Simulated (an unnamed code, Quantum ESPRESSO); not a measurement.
# Barium (Im-3m): what goes wrong in a phonon run, part 2 of 2

Aim: a sound run on Barium (Im-3m), then inputs with one fault each.

Quantum ESPRESSO 7.5; DFT PBEsol, scalar-relativistic, plane waves, PseudoDojo norm-conserving pseudopotentials.

So far. Step 3 (Phonons on a q mesh): The acoustic modes at Γ come out as far as 3.0 cm⁻¹ from zero, where they should vanish, a small numerical error.

The database entry behind the starting cell differs from later determinations by our own check (0.1 to 0.3 % short, probably kX units), so it need not match the best structure at ambient conditions.

## 5. Response at one wavevector: a smearing far too narrow for the mesh

The response is run on the faulty ground state of the step before.

The input, ph.in:

```
phonons
 &inputph
    prefix='x',
    outdir='./tmp',
    fildyn='b.dyn',
    tr2_ph=1.0d-18,
    alpha_mix(1)=0.4,
    nmix_ph=8,
    niter_ph=50,
 /
0.499999999863 0.000000000000 0.499999999863
```

Launch:

```sh
> OMP_NUM_THREADS=1 mpirun -n 4 ph.x -nk 4 -in ph.in > ph.out
```

Output:

```text
[banners, grids, parts of the stress and lines that vanish by symmetry left out]
[banner, memory and clock lines left out]
Program PHONON v.7.5

     ./tmp/x.save/

     IMPORTANT: XC functional enforced from input :
     Exchange-correlation= PBESOL
                           (   1   4  10   8   0   0   0)
     Any further DFT definition will be discarded
     Please, verify this is what you really want

     G-vector sticks info

     Reading collected, re-writing distributed wavefunctions in ./tmp/

     Number and degeneracy of irreps per q-point
       N         xq(1)         xq(2)         xq(3)   N irreps
       1   0.500000000   0.000000000   0.500000000       3
     No degeneracy

     Calculation of q =    0.5000000   0.0000000   0.5000000

     G-vector sticks info

     Title:
     phonons

     bravais-lattice index     =            3
     lattice parameter (alat)  =       9.2456  a.u.
     unit-cell volume          =     395.1670 (a.u.)^3
     number of atoms/cell      =            1
     number of atomic types    =            1
     number of electrons       =        10.00
     number of Kohn-Sham states=            9
     kinetic-energy cutoff     =      57.0000  Ry
     charge density cutoff     =     228.0000  Ry
     Exchange-correlation= PBESOL
                           (   1   4  10   8   0   0   0)

     celldm(1)=   9.245638  celldm(2)=   0.000000  celldm(3)=   0.000000
     celldm(4)=   0.000000  celldm(5)=   0.000000  celldm(6)=   0.000000

     crystal axes: (cart. coord. in units of alat)
               a(1) = (   0.500000   0.500000   0.500000 )
               a(2) = (  -0.500000   0.500000   0.500000 )
               a(3) = (  -0.500000  -0.500000   0.500000 )

     reciprocal axes: (cart. coord. in units 2 pi/alat)
               b(1) = (  1.000000  0.000000  1.000000 )
               b(2) = ( -1.000000  1.000000  0.000000 )
               b(3) = (  0.000000 -1.000000  1.000000 )

     PseudoPot. # 1 for Ba read from file:
     ./pseudo/Ba.upf
     Pseudo is Norm-conserving + core correction, Zval = 10.0
     Using radial grid of 1936 points,  6 beta functions with:
                l(1) =   0
                l(2) =   0
                l(3) =   1
                l(4) =   1
                l(5) =   2
                l(6) =   2

     atomic species   valence    mass     pseudopotential
     Ba               10.00   137.32700     Ba( 1.00)

     48 Sym. Ops., with inversion, found

   Cartesian axes

     site n.     atom                  positions (alat units)
         1        Ba     tau(   1) = (   0.0000000   0.0000000   0.0000000  )

     number of k points=   342  Marzari-Vanderbilt smearing, width (Ry)=  0.0005

     Number of k-points >= 100: set verbosity='high' to print them.

     Dense  grid:    22879 G-vectors     FFT dimensions: (  40,  40,  40)

     The potential is recalculated from file :
     .x.save/charge-density

     Starting wfcs are    5 atomic +    4 random wfcs

     Band Structure Calculation
     Davidson diagonalization with overlap

     ethr =  1.00E-10,  avg # of iterations = 24.0

     End of band structure calculation

     Number of k-points >= 100: set verbosity='high' to print the bands.

     the Fermi energy is     6.3006 ev

     Writing config to output data dir .x.save/ :
     XML data file

     phonons

     bravais-lattice index     =            3
     lattice parameter (alat)  =       9.2456  a.u.
     unit-cell volume          =     395.1670 (a.u.)^3
     number of atoms/cell      =            1
     number of atomic types    =            1
     kinetic-energy cut-off    =      57.0000  Ry
     charge density cut-off    =     228.0000  Ry
     convergence threshold     =      1.0E-18
     beta                      =       0.4000
     number of iterations used =            8
     Exchange-correlation= PBESOL
                           (   1   4  10   8   0   0   0)

     celldm(1)=    9.24564  celldm(2)=    0.00000  celldm(3)=    0.00000
     celldm(4)=    0.00000  celldm(5)=    0.00000  celldm(6)=    0.00000

     crystal axes: (cart. coord. in units of alat)
               a(1) = (  0.5000  0.5000  0.5000 )
               a(2) = ( -0.5000  0.5000  0.5000 )
               a(3) = ( -0.5000 -0.5000  0.5000 )

     reciprocal axes: (cart. coord. in units 2 pi/alat)
               b(1) = (  1.0000  0.0000  1.0000 )
               b(2) = ( -1.0000  1.0000  0.0000 )
               b(3) = (  0.0000 -1.0000  1.0000 )

     Atoms inside the unit cell:

     Cartesian axes

     site n.  atom      mass           positions (alat units)
        1  Ba    137.3270   tau(    1) = (    0.00000    0.00000    0.00000  )

     Computing dynamical matrix for
                    q = (   0.5000000   0.0000000   0.5000000 )

      9 Sym.Ops. (with q -> -q+G )

     G cutoff =  493.6838  (  22879 G-vectors)     FFT grid: ( 40, 40, 40)

     number of k points=   342  Marzari-Vanderbilt smearing, width (Ry)=  0.0005

     PseudoPot. # 1 for Ba read from file:
     ./pseudo/Ba.upf
     Pseudo is Norm-conserving + core correction, Zval = 10.0
     Using radial grid of 1936 points,  6 beta functions with:
                l(1) =   0
                l(2) =   0
                l(3) =   1
                l(4) =   1
                l(5) =   2
                l(6) =   2

     Mode symmetry, D_2h (mmm)  point group:

     Atomic displacements:
     There are    3 irreducible representations

     Representation     1      1 modes -  To be done

     Representation     2      1 modes -  To be done

     Representation     3      1 modes -  To be done

     Message from routine init_vloc:
     Interpolation table for Vloc re-allocated

     Alpha used in Ewald sum =   2.4000

     Representation #   1 mode #   1

     Self-consistent Calculation

      iter #   1   av.it.:   5.7
      thresh= 1.000E-02 alpha_mix =  0.400 |ddv_scf|^2 =  3.790E-06

      iter #   2   av.it.:   8.4
      thresh= 1.947E-04 alpha_mix =  0.400 |ddv_scf|^2 =  1.961E-07

      iter #   3   av.it.:   8.8
      thresh= 4.428E-05 alpha_mix =  0.400 |ddv_scf|^2 =  8.387E-09

      iter #   4   av.it.:   9.2
      thresh= 9.158E-06 alpha_mix =  0.400 |ddv_scf|^2 =  5.901E-11

      iter #   5   av.it.:   8.4
      thresh= 7.682E-07 alpha_mix =  0.400 |ddv_scf|^2 =  6.207E-12

      iter #   6   av.it.:   8.8
      thresh= 2.491E-07 alpha_mix =  0.400 |ddv_scf|^2 =  4.833E-14

      iter #   7   av.it.:   9.0
      thresh= 2.198E-08 alpha_mix =  0.400 |ddv_scf|^2 =  3.609E-16

      iter #   8   av.it.:   8.3
      thresh= 1.900E-09 alpha_mix =  0.400 |ddv_scf|^2 =  8.582E-17

      iter #   9   av.it.:   9.1
      thresh= 9.264E-10 alpha_mix =  0.400 |ddv_scf|^2 =  1.380E-19

     End of self-consistent calculation

     Convergence has been achieved

     Representation #   2 mode #   2

     Self-consistent Calculation

      iter #   1   av.it.:   5.8
      thresh= 1.000E-02 alpha_mix =  0.400 |ddv_scf|^2 =  2.721E-06

      iter #   2   av.it.:   8.6
      thresh= 1.649E-04 alpha_mix =  0.400 |ddv_scf|^2 =  1.610E-07

      iter #   3   av.it.:   8.9
      thresh= 4.012E-05 alpha_mix =  0.400 |ddv_scf|^2 =  7.229E-09

      iter #   4   av.it.:   9.2
      thresh= 8.502E-06 alpha_mix =  0.400 |ddv_scf|^2 =  3.819E-11

      iter #   5   av.it.:   8.6
      thresh= 6.180E-07 alpha_mix =  0.400 |ddv_scf|^2 =  3.280E-12

[...]
End of self-consistent calculation

     Convergence has been achieved

     Representation #   3 mode #   3

     Self-consistent Calculation

[...]
iter #   5   av.it.:   9.2
      thresh= 5.828E-06 alpha_mix =  0.400 |ddv_scf|^2 =  1.261E-10

      iter #   6   av.it.:   9.3
      thresh= 1.123E-06 alpha_mix =  0.400 |ddv_scf|^2 =  1.365E-12

      iter #   7   av.it.:   9.0
      thresh= 1.168E-07 alpha_mix =  0.400 |ddv_scf|^2 =  8.711E-14

      iter #   8   av.it.:   8.5
      thresh= 2.951E-08 alpha_mix =  0.400 |ddv_scf|^2 =  2.649E-15

      iter #   9   av.it.:   9.2
      thresh= 5.147E-09 alpha_mix =  0.400 |ddv_scf|^2 =  1.459E-17

      iter #  10   av.it.:   8.4
      thresh= 3.819E-10 alpha_mix =  0.400 |ddv_scf|^2 =  3.622E-18

      iter #  11   av.it.:   8.9
      thresh= 1.903E-10 alpha_mix =  0.400 |ddv_scf|^2 =  6.441E-21

     End of self-consistent calculation

     Convergence has been achieved

     Number of q in the star =    6
     List of q in the star:
          1   0.500000000   0.000000000   0.500000000
          2  -0.500000000   0.000000000   0.500000000
          3  -0.500000000   0.500000000   0.000000000
          4  -0.500000000  -0.500000000   0.000000000
          5   0.000000000   0.500000000   0.500000000
          6   0.000000000   0.500000000  -0.500000000

     Diagonalizing the dynamical matrix

     q = (    0.500000000   0.000000000   0.500000000 )

 **************************************************************************
     freq (    1) =       0.854130 [THz] =      28.490726 [cm-1]
     freq (    2) =       1.593730 [THz] =      53.161115 [cm-1]
     freq (    3) =       2.399781 [THz] =      80.048086 [cm-1]
 **************************************************************************

     Mode symmetry, D_2h (mmm)  point group:

     freq (   1-   1) =         28.5  [cm-1]   --> B_2u
     freq (   2-   2) =         53.2  [cm-1]   --> B_1u
     freq (   3-   3) =         80.0  [cm-1]   --> B_3u
```

The run ended normally, but on settings that are not sound.

The fault: a smearing far too narrow for the mesh; the modes run from 28 to 80 cm⁻¹, where the sound run has 23 to 80 cm⁻¹.

With so few points the Fermi surface is sampled by chance; width and mesh have to be chosen together.

## 6. Ground state: a potential file that isn't there

A fault is put into the input on purpose.

The input, scf.in:

```
 &control
    calculation='scf',
    prefix='x',
    outdir='./tmp',
    pseudo_dir='./pseudo',
    tprnfor=.true.,
    tstress=.true.,
 /
 &system
    ibrav=3,
    celldm(1)=9.24563817,
    nat=1,
    ntyp=1,
    ecutwfc=57.0,
    occupations='smearing',
    smearing='mv',
    degauss=0.02,
 /
 &electrons
    conv_thr=1.0d-10,
    mixing_beta=0.7,
    electron_maxstep=60,
 /
ATOMIC_SPECIES
 Ba    137.3270  Ba.UPF
ATOMIC_POSITIONS crystal
 Ba     0.000000000   0.000000000   0.000000000
K_POINTS automatic
 10 10 10 0 0 0
```

Launch:

```sh
> OMP_NUM_THREADS=1 mpirun -n 4 pw.x -nk 4 -in scf.in > scf.out
```

Output:

```text
[banner, memory and clock lines left out]
Program PWSCF v.7.5

 %%%%%%%%%%%%%%%%%%%%%%%%%%%%%%%%%%%%%%%%%%%%%%%%%%%%%%%%%%%%%%%%%%%%%%%%%%%%%%
     Error in routine readpp (1):
     file ./pseudo/Ba.UPF not found
 %%%%%%%%%%%%%%%%%%%%%%%%%%%%%%%%%%%%%%%%%%%%%%%%%%%%%%%%%%%%%%%%%%%%%%%%%%%%%%

     stopping ...
```

The program refused the input: “Error in routine readpp (1): file ./pseudo/Ba.UPF not found”.

The fault: a potential file that isn't there.

File names are case-sensitive and are looked up in pseudo_dir.

## 7. Summary of results

```
A smearing far too narrow for the mesh (pw.x) : ran to the end; the pressure is -0.02300 GPa against -0.001 GPa in the sound run
A smearing far too narrow for the mesh (ph.x) : ran to the end; the modes run from 28 to 80 cm⁻¹, where the sound run has 23 to 80 cm⁻¹
A potential file that isn't there (pw.x)      : refused: Error in routine readpp (1): file ./pseudo/Ba.UPF not found
```

What this shows: An error message ends the chain for a potential file that isn't there. It runs on without an error for a smearing far too narrow for the mesh; there the results, not the exit status, have to be read.

[Host names and launcher messages were left out of these logs when they were recorded.]

[Logs are printed without paths, hosts, clocks, repeated set-up lines and the standing remarks that a program may print on its own settings, such as how far it seeks lower states.]

[Hosts, paths, dates, database ids (printed as entryN), source tags and the programs' standing remarks are cut or masked in the printed files.]
